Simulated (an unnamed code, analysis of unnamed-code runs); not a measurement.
# Al3GaN4 (Pm), nudged elastic band: V_N hop (3.1 Å) (q = 0), part 3 of 3

Wanted: path and barrier of a jump of N in Al3GaN4 (Pm) at charge 0. The case: V_N hop (3.1 Å), in a cell of 96 host atoms with 1 N taken out.

unnamed code; plane-wave PAW DFT, PBEsol; nudged elastic band between two relaxed defect structures.

So far, barrier forward (eV): step 4 (nudged elastic band, charge 0) 2.53.

**5. Single point at the start point, PBEsol, denser k-mesh**

Three single points on a mesh of more k-points (start, top, end) test the sampling. The start is shown; top and end are run alike.

This step: plane-wave PAW DFT, PBEsol; single point of a defect supercell on a structure of the PBEsol path.

Contents of q0_M1.start.mesh/input.yaml:

```yaml
crystal:
  lattice:
    - [10.08692303, 0.0, 0.00025291]
    - [0.0, 9.39015873, 0.0]
    - [-0.00644803, 0.0, 10.83602103]
  atoms:
    - { symbol: Al, position: [0.24999024, 0.16666165, 0.08426323] }
    - { symbol: Al, position: [0.00063237, 0.1670881, 0.41690199] }
    - { symbol: Al, position: [0.00047843, 0.0002132, 0.16549419] }
    - { symbol: Ga, position: [0.24959171, 0.00019577, 0.33343777] }
    - { symbol: "N", position: [0.05550901, 0.00021812, 0.33284154] }
    - { symbol: "N", position: [0.06121449, 0.16666025, 0.08301025] }
    - { symbol: "N", position: [0.31265891, 0.16645607, 0.42094223] }
    - { symbol: "N", position: [0.31174218, 0.00020503, 0.16384645] }
    - { symbol: Al, position: [0.24847319, 0.16606816, 0.5839421] }
    - { symbol: Al, position: [-0.00033287, 0.16666813, 0.916947] }
    - { symbol: Al, position: [-0.00182945, 0.00019331, 0.66521879] }
    - { symbol: Ga, position: [0.24855811, 0.00016532, 0.83321245] }
    - { symbol: "N", position: [0.05449301, 0.00019653, 0.83236429] }
    - { symbol: "N", position: [0.0592951, 0.16677325, 0.58334323] }
    - { symbol: "N", position: [0.31174668, 0.1666884, 0.92060559] }
    - { symbol: "N", position: [0.31058743, 0.00020276, 0.66338914] }
    - { symbol: Al, position: [0.25022639, 0.50016776, 0.08409225] }
    - { symbol: Al, position: [0.0049404, 0.50021637, 0.41547841] }
    - { symbol: Al, position: [0.00149666, 0.3334645, 0.16550086] }
    - { symbol: Ga, position: [0.25307669, 0.33390586, 0.33415818] }
    - { symbol: "N", position: [0.0589135, 0.33296377, 0.33252871] }
    - { symbol: "N", position: [0.06148428, 0.50020098, 0.08314535] }
    - { symbol: "N", position: [0.3196284, 0.50024828, 0.4230485] }
    - { symbol: "N", position: [0.31204878, 0.33360278, 0.16340201] }
    - { symbol: Al, position: [0.25159854, 0.50021132, 0.58529711] }
    - { symbol: Al, position: [-0.00052177, 0.50021927, 0.91733976] }
    - { symbol: Al, position: [-0.00062614, 0.33455836, 0.66468184] }
    - { symbol: Ga, position: [0.24756568, 0.33327409, 0.83437575] }
    - { symbol: "N", position: [0.05363319, 0.3336652, 0.83258737] }
    - { symbol: "N", position: [0.06214312, 0.50021962, 0.58247071] }
    - { symbol: "N", position: [0.31167793, 0.50023635, 0.92039996] }
    - { symbol: "N", position: [0.30762661, 0.33168975, 0.66443574] }
    - { symbol: Al, position: [0.24997567, 0.83369188, 0.08430032] }
    - { symbol: Al, position: [0.0006954, 0.83337654, 0.4169206] }
    - { symbol: Al, position: [0.00150406, 0.66693846, 0.16553031] }
    - { symbol: Ga, position: [0.25309135, 0.66647049, 0.33416094] }
    - { symbol: "N", position: [0.05893669, 0.66745006, 0.33255136] }
    - { symbol: "N", position: [0.06119784, 0.83372759, 0.0830277] }
    - { symbol: "N", position: [0.31263484, 0.8340374, 0.42091904] }
    - { symbol: "N", position: [0.31205023, 0.66675647, 0.16341638] }
    - { symbol: Al, position: [0.2484924, 0.83434404, 0.5839481] }
    - { symbol: Al, position: [-0.00033763, 0.83374934, 0.91696158] }
    - { symbol: Al, position: [-0.00062711, 0.66589728, 0.66467386] }
    - { symbol: Ga, position: [0.24752689, 0.66710239, 0.83440421] }
    - { symbol: "N", position: [0.05360158, 0.66674224, 0.83259213] }
    - { symbol: "N", position: [0.05936925, 0.83363364, 0.58335552] }
    - { symbol: "N", position: [0.31170283, 0.8337779, 0.92064355] }
    - { symbol: "N", position: [0.30760604, 0.66875689, 0.66445928] }
    - { symbol: Al, position: [0.75013043, 0.16663764, 0.0827692] }
    - { symbol: Al, position: [0.50034272, 0.1677404, 0.41859615] }
    - { symbol: Al, position: [0.50072876, 0.00024556, 0.16756052] }
    - { symbol: Ga, position: [0.7498409, 0.00018776, 0.3328947] }
    - { symbol: "N", position: [0.55570428, 0.00028759, 0.33530341] }
    - { symbol: "N", position: [0.56122386, 0.1659407, 0.08405627] }
    - { symbol: "N", position: [0.81260674, 0.16713143, 0.41969748] }
    - { symbol: "N", position: [0.81158232, 0.00020936, 0.16272232] }
    - { symbol: Al, position: [0.74809645, 0.16840804, 0.5829487] }
    - { symbol: Al, position: [0.49973505, 0.16568637, 0.91844874] }
    - { symbol: Al, position: [0.49922405, 0.00020922, 0.66629508] }
    - { symbol: Ga, position: [0.74845856, 0.00013983, 0.83236491] }
    - { symbol: "N", position: [0.55449824, 0.00021405, 0.83314986] }
    - { symbol: "N", position: [0.5590132, 0.17188954, 0.58565571] }
    - { symbol: "N", position: [0.81204414, 0.16669653, 0.91891881] }
    - { symbol: "N", position: [0.80880402, 0.00016691, 0.66187765] }
    - { symbol: Al, position: [0.75035664, 0.50018009, 0.08312371] }
    - { symbol: Al, position: [0.51025543, 0.50011074, 0.41726795] }
    - { symbol: Al, position: [0.50076909, 0.33330398, 0.16481057] }
    - { symbol: Ga, position: [0.75096862, 0.33295012, 0.33135458] }
    - { symbol: "N", position: [0.5567729, 0.33174678, 0.33140274] }
    - { symbol: "N", position: [0.56140273, 0.50022426, 0.08357312] }
    - { symbol: "N", position: [0.81917052, 0.50019422, 0.41353957] }
    - { symbol: "N", position: [0.81254116, 0.33305537, 0.16163471] }
    - { symbol: Al, position: [0.74852238, 0.50013901, 0.57390356] }
    - { symbol: Al, position: [0.49986733, 0.50026108, 0.91722045] }
    - { symbol: Al, position: [0.49596049, 0.34092498, 0.67142098] }
    - { symbol: Ga, position: [0.74941614, 0.33395638, 0.83241771] }
    - { symbol: "N", position: [0.55613694, 0.33205422, 0.83656516] }
    - { symbol: "N", position: [0.81208043, 0.50023331, 0.91954077] }
    - { symbol: "N", position: [0.80865688, 0.33622775, 0.66110903] }
    - { symbol: Al, position: [0.75014506, 0.83372165, 0.08282512] }
    - { symbol: Al, position: [0.50028375, 0.8327822, 0.41849724] }
    - { symbol: Al, position: [0.50078299, 0.66709217, 0.16491658] }
    - { symbol: Ga, position: [0.75101579, 0.66737859, 0.33140512] }
    - { symbol: "N", position: [0.55682414, 0.66864086, 0.33158776] }
    - { symbol: "N", position: [0.56124415, 0.83453165, 0.08426517] }
    - { symbol: "N", position: [0.81265981, 0.83338428, 0.41971046] }
    - { symbol: "N", position: [0.81253977, 0.667312, 0.16167588] }
    - { symbol: Al, position: [0.74806752, 0.83196517, 0.58289803] }
    - { symbol: Al, position: [0.49970135, 0.83485256, 0.91858399] }
    - { symbol: Al, position: [0.49586772, 0.65968701, 0.67158879] }
    - { symbol: Ga, position: [0.74938781, 0.66638617, 0.83239042] }
    - { symbol: "N", position: [0.55606758, 0.66856783, 0.83672787] }
    - { symbol: "N", position: [0.55888909, 0.8285968, 0.58537064] }
    - { symbol: "N", position: [0.8120575, 0.83371143, 0.91895926] }
    - { symbol: "N", position: [0.80864927, 0.66412769, 0.66105116] }
basis:
  ecutwfc: 420
  xc_grid: 2
hamiltonian:
  xc: pbesol
kpoints:
  mp_grid: { grid: [2, 2, 2], shift: [0.5, 0.5, 0.5] }
magnetization:
  spin_polarized: true
  initial_magnetization: 1
  spin_locking: { lock_magnetization: hard }
scf:
  occupations: { method: fixed }
  max_iter: 150
output:
  forces: true
  eigenvalues: true
checkpoint:
  write: "../q0_M1.start.mesh.run"
  compress: false
  write_wavefunctions: false
  write_every: 100000
```

Launch:

```bash
$ dft run input.yaml --threads 32 --pin off --max-ram 84787MiB --backend cuda --events-out ev --progress --plain --runs-dir out --max-vram 78GiB
```

Numbers of over 12 decimals in the logs are rounded to 6 here.

What it wrote:

```text
[...]
Crystal: 95 atoms, lattice volume = 1026.364 Å³
Basis set: ecut = 420 eV, 20007 PW (Γ), exchange–correlation on 144×128×150 points (8 copies of the dense FFT grid, shifted against one another)
Bands: 345, of which v1, the nominal top of the filled ones, is band 250 counted from 1 (249 counted from 0)
[...]
SCF iter   1: F=—  HF=-81755.236271 eV  |F-HF|=—  |Δ(HF+E_count)|=         —  Δρ=6.08e-2 (↑6.01e-2 ↓6.08e-2)  dr2=1.67e2  dr2_m=6.11e-2  M=1.000 μB ∫|m|=1.011 μB  β_m=0.30  ethr=3.10e-3  ⟨swp⟩=5.0  Hψ [...]
[...]
SCF iter   2: F=—  HF=-81717.459007 eV  |F-HF|=—  |Δ(HF+E_count)|=    3.78e1  Δρ=3.20e-2 (↑3.15e-2 ↓3.20e-2)  dr2=4.39e1  dr2_m=3.58e-2  M=1.000 μB ∫|m|=1.020 μB  β_m=0.44  ethr=3.10e-3  ⟨swp⟩=2.0  Hψ [...]
[...]
SCF iter   5: F=—  HF=-81703.785599 eV  |F-HF|=—  |Δ(HF+E_count)|=   2.12e-2  Δρ=9.01e-4 (↑8.90e-4 ↓9.01e-4)  dr2=1.95e-2  dr2_m=3.15e-6  M=1.000 μB ∫|m|=1.077 μB  β_m=0.72  ethr=1.21e-5  ⟨swp⟩=2.8  H [...]
SCF iter   6: F=—  HF=-81703.775896 eV  |F-HF|=—  |Δ(HF+E_count)|=   9.70e-3  Δρ=1.72e-4 (↑1.72e-4 ↓1.72e-4)  dr2=9.82e-4  dr2_m=1.47e-6  M=1.000 μB ∫|m|=1.077 μB  β_m=0.72  ethr=3.92e-6  ⟨swp⟩=2.0  H [...]
[...]
SCF 1 converged in 11 iterations: F = -81703.776683 eV  dr2 = 1.76e-8
[...]
SCF converged after 11 iterations
[...]
```

It took 2.1 s on 1 × NVIDIA GB200 with 32 threads of Arm Neoverse V2, shared host; peak memory 1.5 GiB.

This step gave:

| Quantity | Value |
| --- | --- |
| free energy | -81703.7767 eV |
| total moment | 1 μB |
| integral of the absolute spin density | 1.084 μB |
| spin contamination | 0.004286 |

**6. Barrier from single points, PBEsol, denser k-mesh**

Analysis of the runs above: barrier from PBEsol single points on the PBEsol path.

It gives:

```
barrier forward  : 2.526 eV
barrier backward : 3.146 eV
end less start   : -0.6200 eV
```

This gives 2.526 eV against the band's 2.529 eV (backward 3.146 against 3.169 eV). This mesh holds only the band's own point and its sign variants, so it tests the average over those and no finer sampling.

**7. Single point at the start point, HSE06**

A whole band with exact exchange would cost too much, so three single points on the path found stand in. The start is shown; top and end are run alike.

This step: plane-wave PAW DFT, HSE06; single point of a defect supercell on a structure of the PBEsol path.

q0_M1.start.hse06/input.yaml, as its differences from q0_M1.start.mesh/input.yaml of step 5:

```diff
@@ -105,5 +105,5 @@
 hamiltonian:
-  xc: pbesol
+  xc: hse06
 kpoints:
-  mp_grid: { grid: [2, 2, 2], shift: [0.5, 0.5, 0.5] }
+  mp_grid: { grid: [1, 1, 1], shift: [0.25, 0.25, 0.25] }
 magnetization:
@@ -119,3 +119,3 @@
 checkpoint:
-  write: "../q0_M1.start.mesh.run"
+  write: "../q0_M1.start.hse06.run"
   compress: false
```

What it wrote:

```text
Warning: kpoints.mp_grid.shift: disabling space-group detection — at a shift other than 0 and half a step a hybrid functional's run that is held to the crystal's symmetry can end above its lowest stat [...]
exact exchange: scf.exx.singularity resolves to wigner_seitz, which cuts the screened interaction at the faces of the exchange supercell's Wigner-Seitz cell, so that each pair interacts once, at the s [...]
[...]
Crystal: 95 atoms, lattice volume = 1026.364 Å³
Basis set: ecut = 420 eV, 20007 PW (Γ), exchange–correlation on 144×128×150 points (8 copies of the dense FFT grid, shifted against one another)
Bands: 345, of which v1, the nominal top of the filled ones, is band 250 counted from 1 (249 counted from 0)
[...]
k-points: 1
[...]
hybrid outer 1: dexx = +2.090e-1 eV, tail = 3.40e-4 eV
[...]
SCF 3 converged in 9 iterations: F = -82920.090454 eV  dr2 = 7.08e-11
[...]
hybrid outer 2: dexx = +8.279e-6 eV, tail = 8.94e-8 eV, Δε = 3.20e-3 eV (about 6.24e-5 eV left of the loop's levels), ΔF = 3.92e-3 eV/Å (tail 3.58e-4)
[...]
```

Wall time 13 s (1 × NVIDIA GB200 with 32 threads); peak memory 3.1 GiB; 62 s of CPU time.

Numbers from this step:

```yaml
free_energy: -82920.0905 eV
total_moment: 1 μB
integral_of_the_absolute_spin_density: 1.158 μB
spin_contamination: 0.01082
```

**8. Barrier from single points, HSE06**

Analysis of the runs above: barrier from HSE06 single points on the PBEsol path.

It gives:

* barrier forward: 2.894 eV
* barrier backward: 3.511 eV
* end less start: -0.6176 eV

This gives 2.894 eV against the band's 2.529 eV.

**9. Single point at the start point, r2SCAN**

Three single points with a meta-GGA, at its higher cutoff of 500 eV, show what it does to the barrier on the path found. The start is shown; top and end are run alike.

This step: plane-wave PAW DFT, r2SCAN; single point of a defect supercell on a structure of the PBEsol path.

q0_M1.start.r2scan/input.yaml, as its differences from q0_M1.start.hse06/input.yaml of step 7:

```diff
@@ -102,6 +102,6 @@
 basis:
-  ecutwfc: 420
+  ecutwfc: 500
   xc_grid: 2
 hamiltonian:
-  xc: hse06
+  xc: r2scan
 kpoints:
@@ -119,3 +119,3 @@
 checkpoint:
-  write: "../q0_M1.start.hse06.run"
+  write: "../q0_M1.start.r2scan.run"
   compress: false
```

What it wrote:

```text
Warning: This run holds its total moment fixed (magnetization.spin_locking.lock_magnetization: hard) and mixes its density by anderson or broyden (scf.mixing.algorithm, typed or taken by auto). Slabs  [...]
[...]
Crystal: 95 atoms, lattice volume = 1026.364 Å³
Basis set: ecut = 500 eV, 25977 PW (Γ), exchange–correlation on 150×144×160 points (8 copies of the dense FFT grid, shifted against one another)
Bands: 345, of which v1, the nominal top of the filled ones, is band 250 counted from 1 (249 counted from 0)
[...]
k-points: 1
[...]
SCF iter   1: F=—  HF=-83189.320692 eV  |F-HF|=—  |Δ(HF+E_count)|=         —  Δρ=6.39e-2 (↑6.32e-2 ↓6.39e-2)  dr2=1.82e2  dr2_τ=5.56e0  dr2_m=6.26e-2  M=1.000 μB ∫|m|=1.019 μB  β_m=1.20  ethr=3.10e-3  [...]
[...]
SCF iter   2: F=—  HF=-83155.028281 eV  |F-HF|=—  |Δ(HF+E_count)|=    3.43e1  Δρ=3.53e-2 (↑3.53e-2 ↓3.51e-2)  dr2=5.37e1  dr2_τ=4.14e-1  dr2_m=3.14e-3  M=1.000 μB ∫|m|=1.186 μB  β_m=1.20  ethr=3.10e-3 [...]
[...]
SCF 1 converged in 14 iterations: F = -83150.377116 eV  dr2 = 2.18e-8
[...]
SCF converged after 14 iterations
[...]
```

Elapsed: 1.8 s, on 1 × NVIDIA GB200 with 32 threads; peak memory 1.6 GiB; 5.7 s of CPU time.

This step gave:

- free energy: -83150.3771 eV
- total moment: 1 μB
- integral of the absolute spin density: 1.219 μB
- spin contamination: 0.01809

**10. Barrier from single points, r2SCAN**

Analysis of the runs above: barrier from r2SCAN single points on the PBEsol path.

It gives:

```yaml
barrier_forward: 2.901 eV
barrier_backward: 3.580 eV
end_less_start: -0.6797 eV
```

This gives 2.901 eV against the band's 2.529 eV.

**11. Results**

```json
{
 "barrier forward": "2.53 eV",
 "barrier backward": "3.17 eV",
 "end less start": "-0.64 eV",
 "hop length": "3.19 Å",
 "band iterations, as the log counts them": "10",
 "barrier from single points, PBEsol, denser k-mesh": "2.53 eV",
 "barrier from single points, HSE06": "2.89 eV",
 "barrier from single points, r2SCAN": "2.90 eV"
}
```

What this shows: The top of the band lies 2.53 eV above the start and 3.17 eV above the end. The ends differ by 0.64 eV, so they aren't like places or like states; the smaller barrier is only the way out of the higher one. With an assumed prefactor of 1e13 per second it gives one hop a second along this one path at about 980 K; whether such hops link up through the crystal wasn't checked. Across functionals on this path (PBEsol 2.529, HSE06 2.894 and r2SCAN 2.901 eV) the forward values spread by 0.372 eV. The order of the top as a saddle was not checked for all atoms, so a bent path could be lower. What this leaves open: one k-point off the zone centre stands for the whole zone; PBEsol makes the gap too small and tends to spread out bound carriers.

[Logs are printed without paths, hosts, clocks, repeated set-up lines and the standing remarks that a program may print on its own settings, such as how far it seeks lower states.]

[Hosts, paths, dates, database ids (printed as entryN), source tags and the programs' standing remarks are cut or masked in the printed files.]
